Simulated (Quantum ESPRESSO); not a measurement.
**NiH2O2 with and without spin polarisation**

Does NiH2O2 keep a moment from a parallel start?

Method: PBE with U = 7.5 eV on Ni d (ortho-atomic projectors); plane waves with GBRV 1.5 PBE potentials, no spin-orbit coupling, in Quantum ESPRESSO 7.5.

### Step 1. The structure

Symmetry: C2, No. 5, monoclinic system. Conventional cell: a = 5.460 Å, b = 3.153 Å, c = 4.663 Å, α = 90.00°, β = 90.58°, γ = 90.00°. Nearest to Ni lie 6 O at 2.08 to 2.09 Å. Nearest to H lie 1 O at 0.97 Å. Nearest to O lie 1 H at 0.97 Å and 3 Ni at 2.08 to 2.09 Å. Farther neighbours and most contacts between anions are not listed.

As a file:

```cif
data_structure
_symmetry_space_group_name_H-M 'C2'
_symmetry_Int_Tables_number 5
_cell_length_a 5.4602
_cell_length_b 3.1534
_cell_length_c 4.6630
_cell_angle_alpha 90.000
_cell_angle_beta 90.577
_cell_angle_gamma 90.000
_cell_volume 80.28
loop_
_atom_site_label
_atom_site_type_symbol
_atom_site_symmetry_multiplicity
_atom_site_Wyckoff_symbol
_atom_site_fract_x
_atom_site_fract_y
_atom_site_fract_z
_atom_site_occupancy
Ni1 Ni 2 a 0.50000 0.42891 0.00000 1
H1 H 4 c 0.33229 0.94668 0.57146 1
O1 O 4 c 0.33233 0.93058 0.77970 1
```

The cell comes from Materials Project 2023-11-01, a database of computed structures, and need not be the stable phase.

### Step 2. Run 1, typed as ferro +

The signs are those of the starting moments on the seeded atoms, the atoms that are given a moment.

ASE passes magmoms on as starting_magnetization. pw.x reads values of 1 or more as Bohr magnetons; where all are smaller, it reads them as fractions of the valence charge.

The input, pw.py:

```python
from ase import Atoms
from ase.calculators.espresso import Espresso, EspressoProfile

atoms = Atoms(['Ni', 'H', 'H', 'O', 'O'],
    cell=[[2.73008507, -1.57667588, 0.0],
         [2.73008507, 1.57667588, 0.0],
         [-0.04697345, 0.0, 4.66278372]],
    scaled_positions=[[0.071086, 0.928914, 0.0],
         [0.385614, 0.278966, 0.571461],
         [0.721034, 0.614386, 0.428539],
         [0.401757, 0.262912, 0.779703],
         [0.737088, 0.598243, 0.220297]],
    pbc=True,
    magmoms=[2.0, 0.0, 0.0, 0.0, 0.0])
input_data = {
    'control': {'calculation': 'scf', 'prefix': 'pwscf', 'outdir': './tmp', 'disk_io': 'nowf'},
    'system': {'ecutwfc': 40.0, 'ecutrho': 280.0, 'nbnd': 26, 'occupations': 'smearing', 'smearing': 'fd', 'degauss': 0.00734986, 'nspin': 2},
    'electrons': {'conv_thr': 1e-08, 'electron_maxstep': 150, 'mixing_beta': 0.3},
}
atoms.calc = Espresso(
    profile=EspressoProfile(command='mpirun -n 2 pw.x -nk 2', pseudo_dir='pseudo'),
    pseudopotentials={'O': 'o_pbe_v1.2.uspp.F.UPF', 'Ni': 'ni_pbe_v1.4.uspp.F.UPF', 'H': 'h_pbe_v1.4.uspp.F.UPF'},
    input_data=input_data,
    kpts=(8, 8, 8),
    koffset=(0, 0, 0),
    additional_cards=['HUBBARD {ortho-atomic}', 'U Ni-3d 7.5000'])
energy = atoms.get_potential_energy(force_consistent=True)
print(f'free energy: {energy:.6f} eV')
print('site moments (muB):', atoms.get_magnetic_moments().round(3))
```

Started as:

```sh
OMP_NUM_THREADS=1 python3 pw.py > pw.log
```

Output:

```text
AssertionError
(pw.x finished, but the reader of ASE stopped at the Hubbard occupations in its output; the numbers below come from pw.x itself.)

--- espresso.pwo ---
Program PWSCF v.7.5 starts

Warning: card &CELL ignored
Warning: card &FCP ignored
Warning: card &RISM ignored

     Message from routine setup:
     using ibrav=0 with symmetry is DISCOURAGED, use correct ibrav instead

     K-points division:     npool     =       2
     Subspace diagonalization in iterative solution of the eigenvalue problem:

     G-vector sticks info
     --------------------
     sticks:   dense  smooth     PW     G-vecs:    dense   smooth      PW
     Sum         673     379    127                21401     9231    1763

     Using Slab Decomposition

     bravais-lattice index     =            0
     lattice parameter (alat)  =       5.9577  a.u.
     unit-cell volume          =     270.8884 (a.u.)^3
     number of atoms/cell      =            5
     number of atomic types    =            3
     number of electrons       =        32.00
     number of Kohn-Sham states=           26
     kinetic-energy cutoff     =      40.0000  Ry
     charge density cutoff     =     280.0000  Ry
     scf convergence threshold =      1.0E-08
     mixing beta               =       0.3000
     number of iterations used =            8  plain     mixing
     Exchange-correlation= SLA  PW   PBE  PBE
                           (   1   4   3   4   0   0   0)
     Hubbard projectors: ortho-atomic
     Hubbard parameters of DFT+U (Dudarev formulation) in eV:
     U(Ni-3d) =  7.5000

     Internal variables: lda_plus_u =T, lda_plus_u_kind = 0

     Internal variables: orbital_resolved =F, hub_pot_fix =F, apply_U = F

     celldm(1)=   5.957666  celldm(2)=   0.000000  celldm(3)=   0.000000
     celldm(4)=   0.000000  celldm(5)=   0.000000  celldm(6)=   0.000000

     crystal axes: (cart. coord. in units of alat)
               a(1) = (   0.865962  -0.500110   0.000000 )
               a(2) = (   0.865962   0.500110   0.000000 )
               a(3) = (  -0.014900   0.000000   1.478999 )

     reciprocal axes: (cart. coord. in units 2 pi/alat)
               b(1) = (  0.577392 -0.999781  0.005817 )
               b(2) = (  0.577392  0.999781  0.005817 )
               b(3) = ( -0.000000  0.000000  0.676133 )

     PseudoPot. # 1 for Ni read from file:
     ni_pbe_v1.4.uspp.F.UPF
     Pseudo is Ultrasoft + core correction, Zval = 18.0
     Generated by new atomic code, or converted to UPF format
     Using radial grid of  865 points,  6 beta functions with:
                l(1) =   0
                l(2) =   0
                l(3) =   1
                l(4) =   1
                l(5) =   2
                l(6) =   2
     Q(r) pseudized with 10 coefficients,  rinner =    0.980   0.980   0.980
                                                       0.980   0.980

     PseudoPot. # 2 for H  read from file:
     h_pbe_v1.4.uspp.F.UPF
     Pseudo is Ultrasoft, Zval =  1.0
     Generated by new atomic code, or converted to UPF format
     Using radial grid of  615 points,  2 beta functions with:
                l(1) =   0
                l(2) =   0
     Q(r) pseudized with  8 coefficients,  rinner =    0.700

     PseudoPot. # 3 for O  read from file:
     o_pbe_v1.2.uspp.F.UPF
     Pseudo is Ultrasoft + core correction, Zval =  6.0
     Generated by new atomic code, or converted to UPF format
     Using radial grid of  737 points,  5 beta functions with:
                l(1) =   0
                l(2) =   0
                l(3) =   1
                l(4) =   1
                l(5) =   2
     Q(r) pseudized with  8 coefficients,  rinner =    0.900   0.900   0.900
                                                       0.900   0.900

     atomic species   valence    mass     pseudopotential
     Ni               18.00    58.69340     Ni( 1.00)
     H                 1.00     1.00800     H ( 1.00)
     O                 6.00    15.99900     O ( 1.00)

     Starting magnetic structure
     atomic species   magnetization
     Ni              0.111
     H               0.000
     O               0.000

      2 Sym. Ops. (no inversion) found

   Cartesian axes

     site n.     atom                  positions (alat units)
         1        Ni     tau(   1) = (   0.8659621   0.4290080   0.0000000  )
         2        H      tau(   2) = (   0.5669866  -0.0533357   0.8451905  )
         3        H      tau(   3) = (   1.1500381  -0.0533357   0.6338089  )
         4        O      tau(   4) = (   0.5639609  -0.0694377   1.1531803  )
         5        O      tau(   5) = (   1.1530638  -0.0694377   0.3258191  )

     number of k points=   150  Fermi-Dirac smearing, width (Ry)=  0.0073

     Number of k-points >= 100: set verbosity='high' to print them.

     Dense  grid:    21401 G-vectors     FFT dimensions: (  32,  32,  48)

     Smooth grid:     9231 G-vectors     FFT dimensions: (  24,  24,  36)

     Check: negative core charge=   -0.000009
     Generating pointlists ...
     new r_m :   0.2727 (alat units)  1.6246 (a.u.) for type    1
     new r_m :   0.1272 (alat units)  0.7580 (a.u.) for type    2
     new r_m :   0.1272 (alat units)  0.7580 (a.u.) for type    3

     Initial potential from superposition of free atoms

     starting charge      30.0000, renormalised to      32.0000

     STARTING HUBBARD OCCUPATIONS:

     =================== HUBBARD OCCUPATIONS ===================
     ------------------------ ATOM    1 ------------------------
     Tr[ns(  1)] (up, down, total) =   5.00000  3.00000  8.00000
     Atomic magnetic moment for atom   1 =   2.00000
     [... lines left out ...]
     Number of occupied Hubbard levels =    8.0000

     Atomic wfc used for Hubbard projectors are orthogonalized

     Starting wfcs are   23 randomized atomic wfcs +    3 random wfcs

     Self-consistent Calculation

     iteration #  1     ecut=    40.00 Ry     beta= 0.30
     Davidson diagonalization with overlap
     ethr =  1.00E-02,  avg # of iterations =  6.1

     =================== HUBBARD OCCUPATIONS ===================
     ------------------------ ATOM    1 ------------------------
     Tr[ns(  1)] (up, down, total) =   3.93485  0.52910  4.46394
     Atomic magnetic moment for atom   1 =   3.40575
     [... lines left out ...]
     Number of occupied Hubbard levels =    4.4639

     total energy              =    -402.75767592 Ry
     estimated scf accuracy    <      21.55788856 Ry

     total magnetization       =     3.31 Bohr mag/cell
     absolute magnetization    =     3.71 Bohr mag/cell

     iteration #  2     ecut=    40.00 Ry     beta= 0.30
     Davidson diagonalization with overlap
     ethr =  1.00E-02,  avg # of iterations =  3.0

     total energy              =    -408.76491329 Ry
     estimated scf accuracy    <      13.35591902 Ry

     total magnetization       =     0.12 Bohr mag/cell
     absolute magnetization    =     0.14 Bohr mag/cell

     iteration #  3     ecut=    40.00 Ry     beta= 0.30
     Davidson diagonalization with overlap
     ethr =  1.00E-02,  avg # of iterations =  2.0

     total energy              =    -409.81496361 Ry
     estimated scf accuracy    <       0.90614153 Ry

     total magnetization       =     2.00 Bohr mag/cell
     absolute magnetization    =     2.01 Bohr mag/cell

     [... further iterations left out ...]

     iteration # 13     ecut=    40.00 Ry     beta= 0.30
     Davidson diagonalization with overlap
     ethr =  8.55E-09,  avg # of iterations =  2.0

     total energy              =    -410.12592825 Ry
     estimated scf accuracy    <       0.00000054 Ry

     total magnetization       =     2.00 Bohr mag/cell
     absolute magnetization    =     2.03 Bohr mag/cell

     iteration # 14     ecut=    40.00 Ry     beta= 0.30
     Davidson diagonalization with overlap
     ethr =  1.70E-09,  avg # of iterations =  2.0

     total energy              =    -410.12592972 Ry
     estimated scf accuracy    <       0.00000004 Ry

     total magnetization       =     2.00 Bohr mag/cell
     absolute magnetization    =     2.03 Bohr mag/cell

     iteration # 15     ecut=    40.00 Ry     beta= 0.30
     Davidson diagonalization with overlap
     ethr =  1.19E-10,  avg # of iterations =  2.0

     total energy              =    -410.12593039 Ry
     estimated scf accuracy    <       0.00000001 Ry

     total magnetization       =     2.00 Bohr mag/cell
     absolute magnetization    =     2.03 Bohr mag/cell

     iteration # 16     ecut=    40.00 Ry     beta= 0.30
     Davidson diagonalization with overlap
     ethr =  4.20E-11,  avg # of iterations =  2.0

     Magnetic moment per site  (integrated on atomic sphere of radius R)
     atom   1 (R=0.273)  charge= 15.5573  magn=  1.7660
     atom   2 (R=0.127)  charge=  0.4004  magn=  0.0007
     atom   3 (R=0.127)  charge=  0.4004  magn=  0.0007
     atom   4 (R=0.127)  charge=  1.9553  magn=  0.0405
     atom   5 (R=0.127)  charge=  1.9553  magn=  0.0405

     End of self-consistent calculation

     =================== HUBBARD OCCUPATIONS ===================
     ------------------------ ATOM    1 ------------------------
     Tr[ns(  1)] (up, down, total) =   4.98518  3.18736  8.17254
     Atomic magnetic moment for atom   1 =   1.79782
     [... lines left out ...]
     Number of occupied Hubbard levels =    8.1725

     Number of k-points >= 100: set verbosity='high' to print the bands.

     the Fermi energy is     7.6004 ev

!    total energy              =    -410.12593103 Ry
     estimated scf accuracy    <          1.3E-09 Ry
     smearing contrib. (-TS)   =      -0.00000000 Ry
     internal energy E=F+TS    =    -410.12593103 Ry

     The total energy is F=E-TS. E is the sum of the following terms:
     one-electron contribution =    -334.71555002 Ry
     hartree contribution      =     180.70316444 Ry
     xc contribution           =     -51.65968788 Ry
     ewald contribution        =    -204.51439044 Ry
     Hubbard energy            =       0.06053288 Ry

     total magnetization       =     2.00 Bohr mag/cell
     absolute magnetization    =     2.03 Bohr mag/cell

     convergence has been achieved in  16 iterations

=------------------------------------------------------------------------------=
   JOB DONE.
=------------------------------------------------------------------------------=
```

It took 34 s on 2 MPI ranks of AMD EPYC 9R45, shared host; peak memory 0.45 GiB; 68 s of CPU time.

Spin moment in the atom's sphere by atom:

```
atom  spin moment in the atom's sphere (μB)
 Ni1                                   1.77
  H2                                   0.00
  H3                                   0.00
  O4                                   0.04
  O5                                   0.04
```

Read from the output:

```yaml
smearing_term_ts: 8.50e-9 eV
magnetization: 2 μB
absolute_magnetization: 2.029 μB
final_state: ferromagnetic
```

### Step 3. Run 2 (no spin polarisation)

Changes to pw.py since step 2:

```diff
@@ -12,7 +12,6 @@
          [0.737088, 0.598243, 0.220297]],
-    pbc=True,
-    magmoms=[2.0, 0.0, 0.0, 0.0, 0.0])
+    pbc=True)
 input_data = {
     'control': {'calculation': 'scf', 'prefix': 'pwscf', 'outdir': './tmp', 'disk_io': 'nowf'},
-    'system': {'ecutwfc': 40.0, 'ecutrho': 280.0, 'nbnd': 26, 'occupations': 'smearing', 'smearing': 'fd', 'degauss': 0.00734986, 'nspin': 2},
+    'system': {'ecutwfc': 40.0, 'ecutrho': 280.0, 'nbnd': 25, 'occupations': 'smearing', 'smearing': 'fd', 'degauss': 0.00734986},
     'electrons': {'conv_thr': 1e-08, 'electron_maxstep': 150, 'mixing_beta': 0.3},
@@ -28,2 +27 @@
 print(f'free energy: {energy:.6f} eV')
-print('site moments (muB):', atoms.get_magnetic_moments().round(3))
```

The input, espresso.pwi:

```
&CONTROL
   calculation      = 'scf'
   outdir           = './tmp'
   prefix           = 'pwscf'
   disk_io          = 'nowf'
   pseudo_dir       = 'pseudo'
/
&SYSTEM
   nbnd             = 25
   ecutwfc          = 40.0
   ecutrho          = 280.0
   occupations      = 'smearing'
   degauss          = 0.00734986
   smearing         = 'fd'
   ntyp             = 3
   nat              = 5
   ibrav            = 0
/
&ELECTRONS
   electron_maxstep = 150
   conv_thr         = 1e-08
   mixing_beta      = 0.3
/
&IONS
/
&CELL
/
&FCP
/
&RISM
/
ATOMIC_SPECIES
Ni 58.6934 ni_pbe_v1.4.uspp.F.UPF
H 1.008 h_pbe_v1.4.uspp.F.UPF
O 15.999 o_pbe_v1.2.uspp.F.UPF

K_POINTS automatic
8 8 8  0 0 0

CELL_PARAMETERS angstrom
2.73008507000000 -1.57667588000000 0.00000000000000
2.73008507000000 1.57667588000000 0.00000000000000
-0.04697345000000 0.00000000000000 4.66278372000000

ATOMIC_POSITIONS angstrom
Ni 2.7300850700 1.3525167168 0.0000000000  
H 1.7875164411 -0.1681493293 2.6645990474  
H 3.6256802489 -0.1681493293 1.9981846726  
O 1.7779775735 -0.2189135626 3.6355864548  
O 3.6352191165 -0.2189135626 1.0271972652  

HUBBARD {ortho-atomic}
U Ni-3d 7.5000
```

Started as:

```sh
OMP_NUM_THREADS=1 python3 pw.py > pw.log
```

Output:

```text
[banner, memory and clock lines left out]
AssertionError
(pw.x finished, but the reader of ASE stopped at the Hubbard occupations in its output; the numbers below come from pw.x itself.)

--- espresso.pwo ---
Program PWSCF v.7.5 starts

Warning: card &CELL ignored
Warning: card &FCP ignored
Warning: card &RISM ignored

     Message from routine setup:
     using ibrav=0 with symmetry is DISCOURAGED, use correct ibrav instead

     bravais-lattice index     =            0
     lattice parameter (alat)  =       5.9577  a.u.
     unit-cell volume          =     270.8884 (a.u.)^3
     number of atoms/cell      =            5
     number of atomic types    =            3
     number of electrons       =        32.00
     number of Kohn-Sham states=           25
     kinetic-energy cutoff     =      40.0000  Ry
     charge density cutoff     =     280.0000  Ry
     scf convergence threshold =      1.0E-08
     mixing beta               =       0.3000
     number of iterations used =            8  plain     mixing
     Exchange-correlation= SLA  PW   PBE  PBE
                           (   1   4   3   4   0   0   0)
     Hubbard projectors: ortho-atomic
     Hubbard parameters of DFT+U (Dudarev formulation) in eV:
     U(Ni-3d) =  7.5000

     Internal variables: lda_plus_u =T, lda_plus_u_kind = 0

     Internal variables: orbital_resolved =F, hub_pot_fix =F, apply_U = F

     celldm(1)=   5.957666  celldm(2)=   0.000000  celldm(3)=   0.000000
     celldm(4)=   0.000000  celldm(5)=   0.000000  celldm(6)=   0.000000

     crystal axes: (cart. coord. in units of alat)
               a(1) = (   0.865962  -0.500110   0.000000 )
               a(2) = (   0.865962   0.500110   0.000000 )
               a(3) = (  -0.014900   0.000000   1.478999 )

     reciprocal axes: (cart. coord. in units 2 pi/alat)
               b(1) = (  0.577392 -0.999781  0.005817 )
               b(2) = (  0.577392  0.999781  0.005817 )
               b(3) = ( -0.000000  0.000000  0.676133 )

     PseudoPot. # 1 for Ni read from file:
     ni_pbe_v1.4.uspp.F.UPF
     Pseudo is Ultrasoft + core correction, Zval = 18.0

     PseudoPot. # 2 for H  read from file:
     h_pbe_v1.4.uspp.F.UPF
     Pseudo is Ultrasoft, Zval =  1.0

     PseudoPot. # 3 for O  read from file:
     o_pbe_v1.2.uspp.F.UPF
     Pseudo is Ultrasoft + core correction, Zval =  6.0

     atomic species   valence    mass     pseudopotential
     Ni               18.00    58.69340     Ni( 1.00)
     H                 1.00     1.00800     H ( 1.00)
     O                 6.00    15.99900     O ( 1.00)

      2 Sym. Ops. (no inversion) found

   Cartesian axes

     site n.     atom                  positions (alat units)
         1        Ni     tau(   1) = (   0.8659621   0.4290080   0.0000000  )
         2        H      tau(   2) = (   0.5669866  -0.0533357   0.8451905  )
         3        H      tau(   3) = (   1.1500381  -0.0533357   0.6338089  )
         4        O      tau(   4) = (   0.5639609  -0.0694377   1.1531803  )
         5        O      tau(   5) = (   1.1530638  -0.0694377   0.3258191  )

     number of k points=   150  Fermi-Dirac smearing, width (Ry)=  0.0073

     Number of k-points >= 100: set verbosity='high' to print them.

     Dense  grid:    21401 G-vectors     FFT dimensions: (  32,  32,  48)

     Smooth grid:     9231 G-vectors     FFT dimensions: (  24,  24,  36)

     Check: negative core charge=   -0.000009

     Initial potential from superposition of free atoms

     starting charge      30.0000, renormalised to      32.0000

     STARTING HUBBARD OCCUPATIONS:

     =================== HUBBARD OCCUPATIONS ===================
     ------------------------ ATOM    1 ------------------------
     Tr[ns(  1)] =   8.00000
     [... lines left out ...]
     Number of occupied Hubbard levels =    8.0000

     Atomic wfc used for Hubbard projectors are orthogonalized

     Starting wfcs are   23 randomized atomic wfcs +    2 random wfcs

     Self-consistent Calculation

     iteration #  1     ecut=    40.00 Ry     beta= 0.30
     Davidson diagonalization with overlap
     ethr =  1.00E-02,  avg # of iterations =  6.0

     =================== HUBBARD OCCUPATIONS ===================
     ------------------------ ATOM    1 ------------------------
     Tr[ns(  1)] =   3.94386
     [... lines left out ...]
     Number of occupied Hubbard levels =    3.9439

     total energy              =    -400.48087218 Ry
     estimated scf accuracy    <      26.44438874 Ry

     iteration #  2     ecut=    40.00 Ry     beta= 0.30
     Davidson diagonalization with overlap
     ethr =  1.00E-02,  avg # of iterations =  3.0

     total energy              =    -408.93245499 Ry
     estimated scf accuracy    <      16.11605683 Ry

     [... further iterations left out ...]

     iteration # 15     ecut=    40.00 Ry     beta= 0.30
     Davidson diagonalization with overlap
     ethr =  6.18E-11,  avg # of iterations =  2.0

     total energy              =    -409.88638168 Ry
     estimated scf accuracy    <       0.00000001 Ry

     iteration # 16     ecut=    40.00 Ry     beta= 0.30
     Davidson diagonalization with overlap
     ethr =  3.94E-11,  avg # of iterations =  1.0

     End of self-consistent calculation

     =================== HUBBARD OCCUPATIONS ===================
     ------------------------ ATOM    1 ------------------------
     Tr[ns(  1)] =   8.50415
     [... lines left out ...]
     Number of occupied Hubbard levels =    8.5041

     Number of k-points >= 100: set verbosity='high' to print the bands.

     the Fermi energy is     7.3947 ev

!    total energy              =    -409.88638206 Ry
     estimated scf accuracy    <          3.2E-09 Ry
     smearing contrib. (-TS)   =      -0.01058371 Ry
     internal energy E=F+TS    =    -409.87579835 Ry

     The total energy is F=E-TS. E is the sum of the following terms:
     one-electron contribution =    -336.59262855 Ry
     hartree contribution      =     182.55540548 Ry
     xc contribution           =     -51.59402531 Ry
     ewald contribution        =    -204.51439044 Ry
     Hubbard energy            =       0.26984046 Ry

     convergence has been achieved in  16 iterations
```

Run time: 17 s. Hardware: 2 MPI ranks; peak memory 0.36 GiB.

Read from the output:

```yaml
smearing_term_ts: 0.1440 eV
final_state: non-magnetic (no spin polarisation)
```

[end of part 1 of 2]

[Logs and program files are shortened in this print: banners, set-up blocks, solver, clock and traceback lines can be left out without a mark of their own.]

[Logs are printed without paths, hosts, clocks, repeated set-up lines and the standing remarks that a program may print on its own settings, such as how far it seeks lower states.]

[Hosts, paths, dates, database ids (printed as entryN), source tags and the programs' standing remarks are cut or masked in the printed files.]

[Where a cell is said to come from a database of computed structures, the database is the Materials Project.]
